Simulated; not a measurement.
# Bands by layer and vacuum level of monolayer SnF4, part 5 of 5

Wanted: the bands by layer, the work function or ionisation potential, and valence spectra of monolayer SnF4.

DFT, r2SCAN, plane-wave PAW, default files, scalar-relativistic (the session's first sound run).

So far. Step 4 (Layer-resolved bands, DOS and potential): The largest force component on a free atom is 0.007 eV/Å, so the atoms are at rest for these settings too. Step 7 (Maps in the surface zone): In the map at -0.30 eV the intensity peaks 1.09 Å⁻¹ from the map's centre (the map runs past the first zone), and 100 % of the points pass 30 % of that peak; the grid step of 0.10 Å⁻¹ is coarse against sharp contours.

## (8) Spin texture

This step: DFT, r2SCAN, plane-wave PAW, default files, with spin-orbit coupling.

Spinor states on a small grid round the zone centre. With an inversion centre and no moments every level is a pair of opposite spins, so no net spin is expected.

Input file input.yaml:

```yaml
crystal:
  lattice:
    - [4.8787672587, -0.0034736965, 0.0]
    - [0.0036779109, 4.8752673506, 0.0]
    - [0.0, 0.0, 17.4220801002]
  atoms:
    - { symbol: F, position: [0.3062635513, 0.6343313003, 0.5634568559] }
    - { symbol: F, position: [0.1813336647, 0.1343235658, 0.563455646] }
    - { symbol: F, position: [0.8062712699, 0.7583409297, 0.5634662061] }
    - { symbol: F, position: [0.6813490648, 0.2583468861, 0.5634587995] }
    - { symbol: Sn, position: [0.4938162264, 0.9463648392, 0.5002022848] }
    - { symbol: Sn, position: [0.9938199144, 0.4463700124, 0.5002013076] }
    - { symbol: F, position: [0.1813486047, 0.7583868958, 0.4369453325] }
    - { symbol: F, position: [0.3063087904, 0.2583910385, 0.4369458584] }
    - { symbol: F, position: [0.6813442172, 0.6344106004, 0.43693533] }
    - { symbol: F, position: [0.8062946912, 0.1344058948, 0.4369426712] }
kpoints:
  mp_grid: { grid: [6, 6, 1] }
  band_path:
    path:
      - [-0.1163891, -0.1164762, 0.0]
      - [-0.0872711, -0.1164543, 0.0]
      - [-0.0581531, -0.1164323, 0.0]
      - [-0.0290351, -0.1164104, 0.0]
      - [8.29e-05, -0.1163884, 0.0]
      - [0.0292009, -0.1163665, 0.0]
      # [... 73 more points ...]
      - [0.0872711, 0.1164543, 0.0]
      - [0.1163891, 0.1164762, 0.0]
    npoints: 1
scf:
  occupations: { method: fermi_dirac, width: 0.02 }
  n_extra_bands: 20
hamiltonian:
  xc: r2scan
  pseudopotentials: { kind: paw_fr }
output:
  forces: true
  write_potential: true
  volumetric_format: []
  fatbands: true
magnetization:
  noncollinear: true
  spin_orbit: true
```

Launch:

```bash
$ dft run input.yaml --threads 4 --pin off --max-ram 8192MiB --backend cpu --events-out ev --progress --plain --runs-dir out
```

Numbers of over 12 decimals in the logs are rounded to 6 here.

The program printed:

```text
[...]
Crystal: 10 atoms, lattice volume = 414.390 Å³
Basis set: ecut = 500 eV, 10519 PW (Γ), exchange–correlation on 144×144×512 points (64 copies of the dense FFT grid, shifted against one another)
Bands: 104, of which v1, the nominal top of the filled ones, is band 84 counted from 1 (83 counted from 0)
Symmetry: 1 space group operations + 1 with time reversal
[...]
k-points: 20 of 36 (time reversal used)
Projection manifold: j_resolved (fully-relativistic pseudo-atomic orbitals)
[...]
SCF iter   1: F=—  HF=-18542.194849 eV  |F-HF|=—  |Δ(HF+E_count)|=         —  Δρ=7.28e-2  dr2=1.97e1  dr2_τ=2.94e-1  dr2_m=0.00e0 (ungated)  ethr=3.10e-3  |M|=0.00e0 ∫|m|=0.00e0 μB  |m|>n=0.0e0 m-floor=0.0e0 τ_xc=0.0e0  β_m=0.30  ⟨swp⟩=10.4  Hψ=12629  notcnv=0  defer=76
[...]
SCF iter   8: F=-18536.809005 eV  HF=-18536.809005 eV  |F-HF|=7.13e-8  |Δ(HF+E_count)|=   9.50e-7  Δρ=7.64e-6  dr2=9.43e-8  dr2_τ=5.21e-9  dr2_m=0.00e0 (ungated)  ethr=1.19e-10  |M|=0.00e0 ∫|m|=0.00e0 μB  |m|>n=0.0e0 m-floor=0.0e0 τ_xc=0.0e0  ⟨swp⟩=23.4  Hψ=23150  notcnv=0
SCF 1 converged in 8 iterations: F = -18536.809005 eV  dr2 = 9.43e-8
[...]
SCF converged after 8 iterations
Magnetization: |M| = 0.0000 μB,  M = (+0.0000, +0.0000, +0.0000) μB
Absolute magnetization: 0.0000 μB (∫|m|)
  site 0: m = (+0.0000, +0.0000, +0.0000) μB, |m| = 0.0000 μB  (R = 0.86 Å)
  site 1: m = (+0.0000, +0.0000, +0.0000) μB, |m| = 0.0000 μB  (R = 0.86 Å)
  site 2: m = (+0.0000, +0.0000, +0.0000) μB, |m| = 0.0000 μB  (R = 0.86 Å)
  site 3: m = (+0.0000, +0.0000, +0.0000) μB, |m| = 0.0000 μB  (R = 0.86 Å)
  site 4: m = (+0.0000, +0.0000, +0.0000) μB, |m| = 0.0000 μB  (R = 0.86 Å)
  site 5: m = (+0.0000, +0.0000, +0.0000) μB, |m| = 0.0000 μB  (R = 0.86 Å)
  site 6: m = (+0.0000, +0.0000, +0.0000) μB, |m| = 0.0000 μB  (R = 0.86 Å)
  site 7: m = (+0.0000, +0.0000, +0.0000) μB, |m| = 0.0000 μB  (R = 0.86 Å)
  site 8: m = (+0.0000, +0.0000, +0.0000) μB, |m| = 0.0000 μB  (R = 0.86 Å)
  site 9: m = (+0.0000, +0.0000, +0.0000) μB, |m| = 0.0000 μB  (R = 0.86 Å)
Free energy (F): -18536.809005 eV
[...]
Internal energy: -18536.809005 eV  (E = F + TS)
E sigma→0 (E₀):  -18536.809005 eV
Fermi energy:    -4.381350 eV
[...]
--- Forces (eV/Å), atoms counted from 1 ---
  atom   1  F      0.00255487    -0.00291335     0.00672851
  atom   2  F     -0.00139633    -0.00273575     0.00656520
  atom   3  F      0.00097991     0.00322913     0.00558762
  atom   4  F     -0.00181658     0.00352582     0.00661301
  atom   5  Sn     0.00038995     0.00002131    -0.00047138
  atom   6  Sn    -0.00085572    -0.00009835    -0.00077821
  atom   7  F     -0.00214487     0.00314341    -0.00639647
  atom   8  F      0.00137511     0.00295994    -0.00631426
  atom   9  F     -0.00076599    -0.00341451    -0.00521256
  atom  10  F      0.00165218    -0.00361413    -0.00633851
  max |Σ_I F_I| component: 1.04e-4 eV/Å
--- Band table (eV; the first three rows and the last of 20) ---
  k-point 0: bands = [... 80 lower, -6.6709, -6.6709, -6.6405, -6.6405, -2.1444, -2.1444, 1.1714, 1.1714, ... 16 higher]
  k-point 1: bands = [... 80 lower, -6.6865, -6.6865, -6.6733, -6.6733, -1.8298, -1.8298, 1.0078, 1.0078, ... 16 higher]
  k-point 2: bands = [... 80 lower, -6.7226, -6.7226, -6.6990, -6.6989, -1.0895, -1.0895, 0.5203, 0.5203, ... 16 higher]
  k-point 19: bands = [... 80 lower, -7.0119, -7.0119, -7.0114, -7.0114, 0.1020, 0.1020, 0.1022, 0.1022, ... 16 higher]
```

It took 10 min on 4 threads of Arm Neoverse V2, shared host; peak memory 5.8 GiB; 42 min of CPU time.

This step gave:

* free energy: -18536.8090 eV
* Fermi energy: -4.381 eV
* gap on the k-mesh: 4.496 eV
* ionisation potential, upper face: 10.48 eV
* upper vacuum level less the lowest empty level (Kohn–Sham affinity): 5.983 eV
* ionisation potential, lower face: 10.48 eV

The spin that the program lists for each member of a degenerate pair is arbitrary, and the pair's sum vanishes, so no texture is drawn.

## (9) What came out

```json
{
 "ionisation potential": "10.50 eV",
 "electron affinity (Kohn–Sham)": "5.99 eV"
}
```

What this shows: The valence top of monolayer SnF4 lies 10.50 eV below the vacuum and the lowest empty level 5.99 eV without spin–orbit coupling (10.48 and 5.98 eV with it). The gap on the path is direct at Γ. The scalar-relativistic gap is 1.56 eV wider than in the crystal as given, the usual direction, since the bands that disperse along the stacking narrow in few sheets; relaxation of the sheet may add to it. At 21.2 eV the valence spectrum has its highest listed peaks within 10.8 eV at 0.3 eV (F 2p), 1.3 eV (F 2p), 2.1 eV (F 2p) and 3.3 eV (F 2p). At 1486.7 eV the valence spectrum has its highest listed peaks within 13 eV at 0.3 eV (F 2p), 1.3 eV (F 2p), 2.1 eV (F 2p), 3.3 eV (mixed, F 2p leading) and 5.3 eV (mixed, Sn 5s leading), and the deeper Sn 4d line at 19.2 eV is higher still (without the spin–orbit splitting that a measurement shows). The shell named is the one with most of the intensity, cross sections included, not always the one with most states there. In the main run, from 1486.7 eV towards hard X-rays the F 2s share grows by 15 points, as its cross section falls more slowly with photon energy than those of the shells it gains on. With spin-orbit coupling on, the ionisation potential stays within 0.02 eV. The structure comes from a computed Materials Project entry, not from a measurement. Semilocal functionals put filled localised shells such as Sn 4d too near the top of the filled states. The affinity uses the Kohn–Sham gap, which is too small, so the true affinity is lower and the true ionisation potential usually higher.

[Logs are printed without paths, hosts, clocks, repeated set-up lines and the standing remarks that a program may print on its own settings, such as how far it seeks lower states.]

[Hosts, paths, dates, database ids (printed as entryN), source tags and the programs' standing remarks are cut or masked in the printed files.]

[Maps of the electrostatic potential energy from the program leave out the sawtooth potential of an applied field or a dipole correction, so their vacuum need not be flat; work functions include it.]
